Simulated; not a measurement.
# HfO2, mode at q = (0, -0.5, -0.5) of 221.0i cm⁻¹, pattern of space group no. 137: energy from the parent against largest atomic shift, fitted and tested on a withheld row

System: HfO2, mode at q = (0, -0.5, -0.5) of 221.0i cm⁻¹, pattern of space group no. 137, 2 Hf and 4 O in the cell. Cell as run: a = 3.566, b = 3.566, c = 5.044 Å, angles 90.0, 90.0, 90.0°, 6 atoms. From the study “What HfO2 (Fm-3m) distorts into”.

Method: DFT PBEsol, scalar-relativistic, plane waves, PAW. Settings shared by all rows: cutoff 420 eV. Each path keeps the symmetry of its pattern, so a lower phase may lie along a pattern not tried. Spin-orbit coupling is left out, which can matter for the heavy elements here.

Computed values, one withheld:

```csv
largest atomic shift (Å),energy from the parent (meV/atom)
0,0.0
0.04,-1.5
0.08,-5.6
0.14,-13.7
0.22,?
0.32,1.7
0.45,107.3
```

**Question.** Choose a law, fit it, and give the withheld energy from the parent (largest atomic shift = 0.22 Å).

**Law.** Measured from the parent, where it is zero, the energy is expanded in even powers of the amplitude, as for a mode whose two signs are alike. In symbols, E = c2 u² + c4 u⁴ + c6 u⁶, with energy from the parent in meV/atom.

**Fit.** Least squares on 5 rows gives c2 = -913.251, c4 = 11080.4 and c6 = -19525.2.

```csv
largest atomic shift (Å),computed,fit,computed − fit
0.04,-1.5,-1.43,-0.07
0.08,-5.6,-5.40,-0.20
0.14,-13.7,-13.79,0.09
0.32,1.7,1.70,0.00
0.45,107.3,107.30,0.00
```

The quadratic term is negative, so the parent is unstable along this mode; the fit's minimum lies at u = 0.217 Å, 20.5 meV/atom down.

**Prediction.** At largest atomic shift = 0.22 Å the law predicts -20.46 meV/atom. The computed value is -19.3 meV/atom, 1.16 above the prediction. The row lies between fitted rows, so this is an interpolation. The miss is 11 times the rms residual of the fit, 0.10.

Measured cost of this study's runs, whether or not they are used above (PBEsol, HfO2, cutoff 420 eV), all on 4 threads of Arm Neoverse V1, shared host:

| run | atoms | k-mesh | q-mesh | runs | wall time |
| --- | --- | --- | --- | --- | --- |
| SCF | 3 | 6×6×6 | – | 1 | 0.58 s |
| cell relaxation | 3 | 6×6×6 | – | 1 | 1.6 s |
| cell relaxation | 3 | 8×8×8 | – | 2 | 1.6 to 2 s each |
| DFPT phonons and Raman tensors | 3 | 8×8×8 | – | 1 | 3.3 min |
| DFPT phonons | 3 | 8×8×8 | 4×4×4 | 1 | 1.9 min |
| SCF | 6 | 6×6×4 | – | 7 | 1.5 to 2 s each |

[Logs are printed without paths, hosts, clocks, repeated set-up lines and the standing remarks that a program may print on its own settings, such as how far it seeks lower states.]

[Hosts, paths, dates, database ids (printed as entryN), source tags and the programs' standing remarks are cut or masked in the printed files.]
